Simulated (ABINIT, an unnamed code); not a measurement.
An input for ABINIT 10.8.3 (ZnSiAs2 (I-42d)):

```
acell 3*1.0 Angstrom
rprim 
  -2.803481440100 2.803481440100 5.469340040600
  2.803481440100 -2.803481440100 5.469340040600
  2.803481440100 2.803481440100 -5.469340040600
ntypat 3
znucl 30 14 33
natom 8
typat 1 1 2 2 3 3 3 3
xred 
  0.000000000000 0.000000000000 0.000000000000
  0.750000000000 0.250000000000 0.500000000000
  0.500000000000 0.500000000000 0.000000000000
  0.250000000000 0.750000000000 0.500000000000
  0.875000000000 0.862208280000 0.487208280000
  0.137791720000 0.625000000000 0.012791720000
  0.612208280000 0.125000000000 0.987208280000
  0.375000000000 0.387791720000 0.512791720000
pp_dirpath "pseudos"
pseudos "Zn.upf, Si.upf, As.upf"
ecut 44
ngkpt 2 2 2
nshiftk 1
shiftk 0 0 0
kptopt 1
chksymbreak 0
istwfk *1
occopt 1
irdwfk 1
optdriver 3
nband 104
ecuteps 2.3
inclvkb 2
awtr 1
symchi 1
indata_prefix "in"
outdata_prefix "out"
tmpdata_prefix "tmp"
gwmem 10
```

```sh
OMP_NUM_THREADS=2 mpirun -n 8 abinit run.abi > log
```

**Question.** Estimate wall time and host memory on 8 MPI ranks of Arm Neoverse V1, shared host.

It took 8.3 min; on shared hardware allow 4.2 min to 17 min. Peak host memory was 4.2 GiB.

[Paths, hosts, dates, memory and timing lines, banners, echoed tables and standing remarks are left out of the program output.]

[Logs are printed without paths, hosts, clocks, repeated set-up lines and the standing remarks that a program may print on its own settings, such as how far it seeks lower states.]

[Runs of the session that timed out or met a known fault of the program may be left out.]

[Hosts, paths, dates, database ids (printed as entryN), source tags and the programs' standing remarks are cut or masked in the printed files.]

[G0W0 gaps are taken among the corrected bands and points alone; a level outside them can change the order at an edge.]

[Where the unnamed code stands beside ABINIT at settings called matched, ABINIT's density can come from a denser mesh and the files from another edition; pairs whose starting gaps differed by over 0.03 eV were left out, so agreement reads better than it is.]
